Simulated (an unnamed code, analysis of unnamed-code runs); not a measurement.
**Does V_K go to the (111) surface of K2Te?**

Question: does neutral V_K prefer the (111) surface of K2Te or the inside, and by how much? The same defect is put at one site in each of several layers from the top towards the middle of one slab. Model: a cell of 36 host atoms with 1 K taken out.

Program: the unnamed code. Level of theory: plane-wave PAW DFT, PBE; a slab with vacuum, neutral defects. Results are calculated unless marked as measured.

Most raw output is cut from this account.

In doubt: warnings of the run leave room for a lower electronic state (unnamed code), so energies may not be the lowest and differences between runs may mislead.

### Step 1. Set-up

The cell holds 35 atoms: 23 K and 12 Te. Cell: a = 11.572 Å, b = 11.572 Å, c = 25.000 Å, α = 90.0°, β = 90.0°, γ = 60.0°. It derives from K2Te (space group Fm-3m), repeated 2×2×1. Vacuum lies along c. Nearest the centre at fractional (0.334, 0.333, 0.736): Te24 at 3.52 Å, Te15 at 3.52 Å, Te33 at 3.52 Å, K22 at 4.08 Å, K4 at 4.08 Å, K13 at 4.08 Å, K10 at 5.76 Å, K19 at 5.76 Å.

Structure file:

```xyz
35
Lattice="11.5716 0.0000 0.0000 5.7858 10.0213 0.0000 0.0000 0.0000 25.0000" Properties=species:S:1:pos:R:3
K     2.8962    1.6659    8.9440
K     0.0030   -0.0012   13.7162
K     5.7873    3.3389   11.2914
K     2.8960    1.6675   16.0631
K     0.0045   -0.0060    6.5956
Te    0.0020   -0.0038   17.3073
Te    5.7902    3.3373    7.7015
Te    2.8952    1.6686   12.5035
K     5.7902    6.6798    8.9415
K     2.8946    5.0076   13.7183
K     8.6823    8.3467   18.4005
K     8.6805    8.3503   11.2918
K     5.7866    6.6783   16.0651
K     2.8978    5.0024    6.6017
Te    2.8960    5.0063   17.3106
Te    8.6828    8.3484    7.6990
Te    5.7881    6.6781   12.5039
K     8.6849    1.6620    8.9426
K     5.7900   -0.0042   13.7145
K    11.5732    3.3335   18.4071
K    11.5738    3.3406   11.2907
K     8.6783    1.6675   16.0619
K     5.7898   -0.0016    6.6056
Te    5.7891   -0.0037   17.3061
Te   11.5760    3.3351    7.6992
Te    8.6817    1.6675   12.5018
K    11.5764    6.6779    8.9384
K     8.6816    5.0102   13.7160
K    14.4693    8.3470   18.4086
K    14.4689    8.3472   11.2920
K    11.5764    6.6774   16.0659
K     8.6831    5.0042    6.6079
Te    8.6810    5.0065   17.3077
Te   14.4692    8.3458    7.6975
Te   11.5750    6.6792   12.5029
```

The cell's shortest repeat is 11.6 Å.

### Step 2. The clean slab

The slab is cut stoichiometric, symmetric and without a dipole, at the in-plane lattice of the database's bulk structure, and all its atoms relax. Miller indices refer to pymatgen's conventional standard cell, whose axes can be ordered otherwise than in the space-group symbol.

slab/input.yaml

```yaml
crystal:
  lattice:
    - [5.785814, 0.0, 0.0]
    - [2.892907, 5.010662, 0.0]
    - [0.0, 0.0, 25.0]
  atoms:
    - { symbol: K, position: [0.3333333, 0.3333333, 0.3582771] }
    - { symbol: K, position: [0.0, 0.0, 0.547241] }
    - { symbol: K, position: [0.6666667, 0.6666667, 0.7362048] }
    - { symbol: K, position: [0.6666667, 0.6666667, 0.452759] }
    - { symbol: K, position: [0.3333333, 0.3333333, 0.6417229] }
    - { symbol: K, position: [0.0, 0.0, 0.2637952] }
    - { symbol: Te, position: [0.0, 0.0, 0.6889639] }
    - { symbol: Te, position: [0.6666667, 0.6666667, 0.3110361] }
    - { symbol: Te, position: [0.3333333, 0.3333333, 0.5] }
basis:
  ecutwfc: 420
  xc_grid: 2
hamiltonian:
  xc: pbe
  pseudopotentials: { kind: paw, paw: { folder: soft_1 } }
kpoints:
  mp_grid: { grid: [4, 4, 1] }
scf:
  occupations: { method: fermi_dirac, width: 0.01 }
  max_iter: 100
relax:
  f_tol: 0.01
  max_steps: 100
  random_displacement: { amplitude: 0.03, seed: 2742 }
output:
  forces: true
  eigenvalues: true
```

The run is started by

```bash
$ dft run input.yaml --threads 32 --pin off --max-ram 84787MiB --backend cuda --events-out ev --progress --plain --runs-dir out --max-vram 78GiB
```

It took 2.7 s on 1 × NVIDIA GB200 with 32 threads of Arm Neoverse V2, shared host; peak memory 1.1 GiB; 16 s of CPU time.

Step by step:

| step | energy less that of the first step (eV) | largest force component (eV/Å) |
| --- | --- | --- |
| 1 | 0.0000 | 0.1304 |
| 2 | -0.0102 | 0.0379 |
| 3 | -0.0089 | 0.0693 |
| 4 | -0.0129 | 0.0093 |

Relaxation step 3 was tried and not accepted.

The atoms that moved most (Å, from the sites as typed, ahead of the random displacement, the mean shift of all atoms taken out):

| atom | dx | dy | dz | length |
| --- | --- | --- | --- | --- |
| Te8 | -0.002 | -0.001 | -0.079 | 0.079 |
| Te7 | 0.003 | 0.004 | 0.079 | 0.079 |
| K2 | 0.000 | -0.001 | 0.031 | 0.031 |
| K4 | 0.002 | 0.000 | -0.030 | 0.030 |
| K1 | 0.001 | -0.003 | -0.017 | 0.017 |
| K5 | 0.001 | 0.007 | 0.015 | 0.017 |
| K6 | -0.005 | -0.004 | 0.007 | 0.010 |
| K3 | -0.002 | -0.003 | -0.007 | 0.008 |

With the common shift taken out, atoms move by up to 0.08 Å from the bulk-cut sites, and by up to 0.08 Å along the normal.

On a dense mesh the slab's energy differs by under 1 meV an atom, so the sampling is kept; the layers are compared at one sampling, where most of this error should cancel, which was not tested.

### Step 3. Does the supercell reconstruct?

The clean supercell is relaxed from displaced atoms, since a reconstruction that only the larger cell allows would otherwise be counted to the defect.

pristine.relax/input.yaml

```yaml
crystal:
  lattice:
    - [11.571628, 0.0, 0.0]
    - [5.785814, 10.021324, 0.0]
    - [0.0, 0.0, 25.0]
  atoms:
    - { symbol: K, position: [0.1673661, 0.16599382, 0.35774693] }
    - { symbol: K, position: [0.00053701, -0.00050016, 0.54862273] }
    - { symbol: K, position: [0.33374573, 0.3327046, 0.73605598] }
    - { symbol: K, position: [0.333987, 0.3329693, 0.45171146] }
[... 26 atom lines left out ...]
    - { symbol: K, position: [0.833987, 0.8329693, 0.45171146] }
    - { symbol: K, position: [0.66689409, 0.66702636, 0.64248237] }
    - { symbol: K, position: [0.50026547, 0.49920779, 0.26423122] }
    - { symbol: Te, position: [0.50045509, 0.50009417, 0.69225718] }
    - { symbol: Te, position: [0.83369338, 0.83290572, 0.30801478] }
    - { symbol: Te, position: [0.66718276, 0.66640682, 0.50018616] }
basis:
  ecutwfc: 420
  xc_grid: 2
hamiltonian:
  xc: pbe
  pseudopotentials: { kind: paw, paw: { folder: soft_1 } }
kpoints:
  mp_grid: { grid: [2, 2, 1] }
scf:
  occupations: { method: fermi_dirac, width: 0.01 }
  max_iter: 80
output:
  forces: true
relax:
  f_tol: 0.015
  max_steps: 80
  random_displacement: { amplitude: 0.05, seed: 2751 }
```

The job ended after 4.7 s (1 × NVIDIA GB200 with 32 threads; peak memory 1.4 GiB; 15 s of CPU time).

Atoms end at most 0.01 Å from the small cell's positions, so the small cell's structure is at least a local minimum.

### Step 4. The defect, layer by layer

Each layer's defect is relaxed from random displacements. Layer 1 is shown in full.

layer1_M1.relax/input.yaml

```yaml
crystal:
  lattice:
    - [11.571628, 0.0, 0.0]
    - [5.785814, 10.021324, 0.0]
    - [0.0, 0.0, 25.0]
  atoms:
    - { symbol: K, position: [0.16716772, 0.1662392, 0.35775976] }
    - { symbol: K, position: [0.00031926, -0.00012044, 0.54864807] }
    - { symbol: K, position: [0.33353577, 0.33318046, 0.45165548] }
    - { symbol: K, position: [0.16707431, 0.16639178, 0.64252374] }
    - { symbol: K, position: [0.00068568, -0.00059484, 0.26382499] }
    - { symbol: Te, position: [0.00036044, -0.00038352, 0.69229097] }
    - { symbol: Te, position: [0.33387255, 0.33301757, 0.30805909] }
    - { symbol: Te, position: [0.16694268, 0.16650335, 0.50014182] }
[... 23 atom lines left out ...]
    - { symbol: K, position: [0.50070218, 0.49935305, 0.26431724] }
    - { symbol: Te, position: [0.50040628, 0.49958355, 0.69230834] }
    - { symbol: Te, position: [0.83399984, 0.83280509, 0.30790101] }
    - { symbol: Te, position: [0.66703959, 0.66650033, 0.50011617] }
basis:
  ecutwfc: 420
  xc_grid: 2
hamiltonian:
  xc: pbe
  pseudopotentials: { kind: paw, paw: { folder: soft_1 } }
kpoints:
  mp_grid: { grid: [2, 2, 1] }
magnetization:
  spin_polarized: true
  initial_magnetization: 1
  spin_locking: { lock_magnetization: hard }
scf:
  occupations: { method: fermi_dirac, width: 0.01 }
  max_iter: 100
output:
  forces: true
relax:
  f_tol: 0.03
  max_steps: 90
  random_displacement: { amplitude: 0.05, seed: 2743 }
```

Wall time 8.7 s (1 × NVIDIA GB200 with 32 threads); peak memory 1.6 GiB.

Step by step:

| step | energy less that of the first step (eV) | largest force component (eV/Å) |
| --- | --- | --- |
| 1 | 0.0000 | 0.2343 |
| 2 | -0.1509 | 0.0848 |
| 3 | -0.1968 | 0.0226 |

The atoms that moved most (Å, from the sites as typed, ahead of the random displacement, the mean shift of all atoms taken out):

| atom | dx | dy | dz | length |
| --- | --- | --- | --- | --- |
| Te15 | -0.135 | 0.078 | -0.082 | 0.177 |
| Te24 | 0.004 | -0.153 | -0.077 | 0.171 |
| Te33 | 0.135 | 0.079 | -0.068 | 0.171 |
| K13 | 0.005 | -0.132 | 0.091 | 0.160 |
| K22 | -0.106 | 0.064 | 0.097 | 0.157 |
| K4 | 0.111 | 0.057 | 0.094 | 0.157 |
| K31 | -0.005 | 0.001 | -0.143 | 0.143 |
| Te35 | -0.003 | -0.005 | -0.078 | 0.078 |

The relaxed structure:

```xyz
35
Lattice="11.5716 0.0000 0.0000 5.7858 10.0213 0.0000 0.0000 0.0000 25.0000" Properties=species:S:1:pos:R:3
K     2.8959    1.6710    8.9493
K    -0.0028   -0.0049   13.7848
K     5.7868    3.3410   11.2982
K     3.0042    1.7251   16.1565
K     0.0011   -0.0033    6.5888
Te    0.0005   -0.0041   17.3388
Te    5.7855    3.3397    7.7092
Te    2.8950    1.6652   12.5262
K     5.7833    6.6786    8.9550
K     2.8790    5.0110   13.6497
K     8.6629    8.3650   18.4735
K     8.6624    8.3594   11.2888
K     5.7889    6.5468   16.1550
K     2.8940    5.0075    6.5920
Te    2.7574    5.0846   17.2275
Te    8.6712    8.3508    7.6978
Te    5.7869    6.6744   12.5305
K     8.6765    1.6686    8.9475
K     5.7863   -0.0164   13.6467
K    11.5744    3.3074   18.4730
K    11.5728    3.3179   11.2855
K     8.5693    1.7315   16.1580
K     5.7874    0.0005    6.6037
Te    5.7895   -0.1568   17.2285
Te   11.5690    3.3302    7.6930
Te    8.6783    1.6695   12.5245
K    11.5717    6.6755    8.9082
K     8.6883    5.0109   13.6518
K    14.4850    8.3603   18.4713
K    14.4828    8.3586   11.2920
K    11.5680    6.6782   15.9218
K     8.6746    5.0094    6.5933
Te    8.8131    5.0855   17.2387
Te   14.4720    8.3501    7.7010
Te   11.5692    6.6742   12.4238
```

Neighbours of the ideal centre at the end:

| atom | distance (Å) |
| --- | --- |
| Te24 | 3.686 |
| Te33 | 3.686 |
| Te15 | 3.694 |
| K22 | 3.921 |
| K13 | 3.924 |
| K4 | 3.926 |
| K11 | 5.778 |
| K29 | 5.782 |
| K20 | 5.786 |
| K28 | 5.819 |
| K19 | 5.824 |
| K10 | 5.825 |

All relaxations:

| layer | depth (Å) | moment (μB) | outcome | structures computed | largest displacement from the input (Å) | time |
| --- | --- | --- | --- | --- | --- | --- |
| 1 | 0.00 | 1 | converged | 3 | 0.18 | 8.7 s |
| 2 | 2.35 | 1 | converged | 5 | 0.29 | 27 s |
| 3 | 4.69 | 1 | converged | 4 | 0.42 | 16 s |

The relaxation ends 5.6 meV an atom lower than the displaced start, with a largest force component of 0.023 eV/Å.

### Step 5. Energies and states

Single points on the relaxed structures give the energies, all at one sampling, and show where the defect's states lie.

layer1_M1.point.pbe/input.yaml

```yaml
crystal:
  lattice:
    - [11.571628, 0.0, 0.0]
    - [5.785814, 10.021324, 0.0]
    - [0.0, 0.0, 25.0]
  atoms:
    - { symbol: K, position: [0.16689462, 0.16673574, 0.3579651] }
    - { symbol: K, position: [5.83e-06, -0.00049139, 0.55139254] }
[... 1 atom line left out ...]
    - { symbol: K, position: [0.17355133, 0.1721444, 0.64625596] }
[... 8 atom lines left out ...]
    - { symbol: K, position: [0.17362059, 0.65328885, 0.6462002] }
[... 1 atom line left out ...]
    - { symbol: Te, position: [-0.01540086, 0.50738014, 0.68909731] }
[... 6 atom lines left out ...]
    - { symbol: K, position: [0.65414952, 0.17277979, 0.64631995] }
[... 1 atom line left out ...]
    - { symbol: Te, position: [0.50813829, -0.01564771, 0.68914344] }
[... 8 atom lines left out ...]
    - { symbol: Te, position: [0.50788476, 0.50747013, 0.68954838] }
[... 1 atom line left out ...]
    - { symbol: Te, position: [0.66678611, 0.66599798, 0.49694544] }
basis:
  ecutwfc: 420
  xc_grid: 2
hamiltonian:
  xc: pbe
  pseudopotentials: { kind: paw, paw: { folder: soft_1 } }
kpoints:
  mp_grid: { grid: [2, 2, 1] }
magnetization:
  spin_polarized: true
  initial_magnetization: 1
  spin_locking: { lock_magnetization: hard }
scf:
  occupations: { method: fermi_dirac, width: 0.01 }
  max_iter: 80
output:
  forces: true
  eigenvalues: true
  eigenstates: { localisation: true }
  populations: true
  write_density: true
  write_potential: true
  volumetric_format: npy
checkpoint:
  write: "../layer1_M1.point.pbe.run"
  compress: false
  write_wavefunctions: false
  write_every: 100000
```

The job ended after 8.2 s (1 × NVIDIA GB200 with 32 threads; peak memory 3.4 GiB; 80 s of CPU time).

States next to the filling edge at the first k-point, on the run's own zero (eigenstates.tsv). The participation number counts the atoms that a state is spread over, of 35; bands count from 0.

| spin | band | energy (eV) | occupation | participation | largest share on | share |
| --- | --- | --- | --- | --- | --- | --- |
| down | 192 | -0.256 | 1.00 | 4.9 | Te34 | 0.38 |
| down | 193 | -0.255 | 1.00 | 4.9 | Te16 | 0.33 |
| down | 194 | -0.255 | 1.00 | 5.1 | Te16 | 0.31 |
| down | 195 | -0.236 | 1.00 | 4.6 | Te34 | 0.42 |
| down | 196 | -0.234 | 1.00 | 4.5 | Te16 | 0.37 |
| down | 197 | -0.202 | 0.99 | 4.3 | Te6 | 0.43 |
| down | 198 | -0.134 | 0.15 | 2.9 | Te24 | 0.55 |
| down | 199 | -0.134 | 0.14 | 2.9 | Te15 | 0.42 |
| down | 200 | 1.925 | 0.00 | 23.6 | K14 | 0.08 |
| down | 201 | 2.308 | 0.00 | 15.7 | K11 | 0.12 |
| down | 202 | 2.833 | 0.00 | 19.6 | K11 | 0.09 |
| up | 194 | -0.257 | 1.00 | 4.8 | Te34 | 0.38 |
| up | 195 | -0.257 | 1.00 | 4.5 | Te16 | 0.36 |
| up | 196 | -0.256 | 1.00 | 4.6 | Te16 | 0.29 |
| up | 197 | -0.242 | 1.00 | 3.7 | Te34 | 0.48 |
| up | 198 | -0.241 | 1.00 | 3.7 | Te16 | 0.40 |
| up | 199 | -0.211 | 1.00 | 4.2 | Te6 | 0.42 |
| up | 200 | 1.921 | 0.00 | 24.0 | K14 | 0.08 |
| up | 201 | 2.299 | 0.00 | 16.0 | K11 | 0.11 |
| up | 202 | 2.830 | 0.00 | 19.6 | K11 | 0.09 |
| up | 203 | 3.000 | 0.00 | 27.6 | K3 | 0.05 |
| up | 204 | 3.002 | 0.00 | 27.9 | K3 | 0.05 |

The largest moments in the atoms' spheres: Te15 0.21, Te33 0.21, Te24 0.21, K31 0.02, Te6 0.01, Te8 0.00 μB.

Against the clean slab and K (bcc):

| layer | depth (Å) | total moment (μB) | formation energy (eV) | against the deepest layer (eV) |
| --- | --- | --- | --- | --- |
| 1 | 0.00 | 1 | 2.40 | -0.14 |
| 2 | 2.35 | 1 | 2.51 | -0.03 |
| 3 | 4.69 | 1 | 2.54 | 0.00 |

### Step 6. Summary of results

| Item | Value |
| --- | --- |
| highest less deepest of the layers obtained (PBE) | -0.14 eV |
| layer of the lowest energy (PBE) | 1 |

Under PBE V_K is 0.14 eV lower in layer 1 than in layer 3, 4.7 Å down, so it segregates to the surface. At 600 K the Boltzmann factor between the best layer and the deepest is about 15 a site, entropy of vibration left out. The two deepest layers differ by 0.03 eV, so the energy levels off towards the middle. The clean slab's gap at this sampling is 2.08 eV. Limits: neutral states alone; one site a layer, which need not be the same crystallographic site in every layer, at most four layers; one defect on one side of the slab, 11.6 Å from its images and with no dipole correction; the deepest layer of so thin a slab is not yet bulk, and the thickness was not varied; the in-plane lattice is the database's, not relaxed here; no adsorbates, no temperature.

[Logs are printed without paths, hosts, clocks, repeated set-up lines and the standing remarks that a program may print on its own settings, such as how far it seeks lower states.]

[Hosts, paths, dates, database ids (printed as entryN), source tags and the programs' standing remarks are cut or masked in the printed files.]

[Maps of the electrostatic potential energy from the unnamed code leave out the sawtooth potential of an applied field or a dipole correction, so their vacuum need not be flat.]
